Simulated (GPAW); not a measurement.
Consider SiC (Moissanite 3C, F-43m).

```cif
data_structure
_symmetry_space_group_name_H-M 'P 1'
_symmetry_Int_Tables_number 1
_cell_length_a 3.0816
_cell_length_b 3.0816
_cell_length_c 3.0816
_cell_angle_alpha 60.000
_cell_angle_beta 60.000
_cell_angle_gamma 60.000
_cell_volume 20.69
loop_
_atom_site_label
_atom_site_type_symbol
_atom_site_fract_x
_atom_site_fract_y
_atom_site_fract_z
_atom_site_occupancy
Si1 Si 0.00000 0.00000 0.00000 1
C2 C 0.75000 0.75000 0.75000 1
```

Absorber: atom 1, with 4 C at 1.89 Å (tetrahedral, site symmetry -43m). Method: GPAW, PBE, full core hole (charged cell), 16-atom cell with 6.2 Å between holes, 5×5×5 k points, dipole transitions, Gaussian full width 0.9 eV up to 4 eV, rising linearly to 3.5 eV at 25 eV.

Question: Predict the near-edge structure at the Si K edge.

Main maxima up to 24 eV above the zero (height): 2.3 eV (1.07), 4.1 eV (1.81), 5.6 eV (2.85), 11.1 eV (0.83) and 18.9 eV (1.82). A K edge sees empty p states on the absorber. The total-energy difference plus the lowest empty eigenvalue puts the zero at 1852.49 eV. One term is added: -14.97 eV, since the hole is spin-paired here and a spin-polarised one costs that much less in the free atom (computed apart). The photon energy is then 1837.52 eV. The tabulated edge of the element is 1839 eV. The functional and the charged cell's background leave an error of a few eV in such absolute values.

The Si K spectrum (energy from the lowest empty level; intensity scaled to a mean of 1 over the first 20 eV):

```
E (eV)  intensity
  -2.0       0.00
  -1.4       0.00
  -0.8       0.00
  -0.2       0.03
   0.4       0.13
   1.0       0.40
   1.6       0.77
   2.2       1.06
   2.8       0.85
   3.4       0.97
   4.0       1.78
   4.6       1.68
   5.2       2.41
   5.8       2.79
   6.4       1.72
   7.0       1.04
   7.6       0.92
   8.2       0.87
   8.8       0.76
   9.4       0.69
  10.0       0.72
  10.6       0.79
  11.2       0.82
  11.8       0.71
  12.4       0.52
  13.0       0.41
  13.6       0.39
  14.2       0.42
  14.8       0.42
  15.4       0.41
  16.0       0.46
  16.6       0.64
  17.2       0.98
  17.8       1.40
  18.4       1.74
  19.0       1.82
  19.6       1.60
  20.2       1.23
  20.8       0.89
  21.4       0.65
  22.0       0.53
  22.6       0.46
  23.2       0.44
  23.8       0.43
  24.4       0.44
  25.0       0.47
  25.6       0.50
  26.2       0.54
  26.8       0.57
```

The holes are only 6.2 Å apart, so the shape is probably not converged with cell size; no larger cell was run here. The mesh is coarse (0.25 Å⁻¹ between points), so small maxima may be mesh ripples. Lifetime broadening is put in by hand, and intensities beyond about 20 eV depend on it and on the partial waves; weight that the partial waves miss at high energy is lost. The structure is a published determination, not relaxed.

Measured cost of the runs behind these results (GPAW, PBE, SiC, cutoff 430 eV), all on 4 MPI ranks of Arm Neoverse V1, shared host:

| run | atoms | k-mesh | spectrum's k-mesh | empty bands | core hole | wall time |
| --- | --- | --- | --- | --- | --- | --- |
| SCF | 2 | 10×10×10 | – | – | – | 3.6 s |
| core-level spectrum | 16 | 4×4×4 | 5×5×5 | 101 | FCH | 42 s |

[Banner, clock and machine lines of the logs are left out without a mark of their own.]

[Logs are printed without paths, hosts, clocks, repeated set-up lines and the standing remarks that a program may print on its own settings, such as how far it seeks lower states.]

[Hosts, paths, dates, database ids (printed as entryN), source tags and the programs' standing remarks are cut or masked in the printed files.]

[Lists of maxima count a maximum above −3 eV only where it reaches 4 % of the highest in the window and stands out from its surroundings by 2 % of it (1.5 % where it reaches 55 %); shoulders and weaker maxima are passed over, and of the rest the first, up to two pre-edge ones and the few strongest are named.]
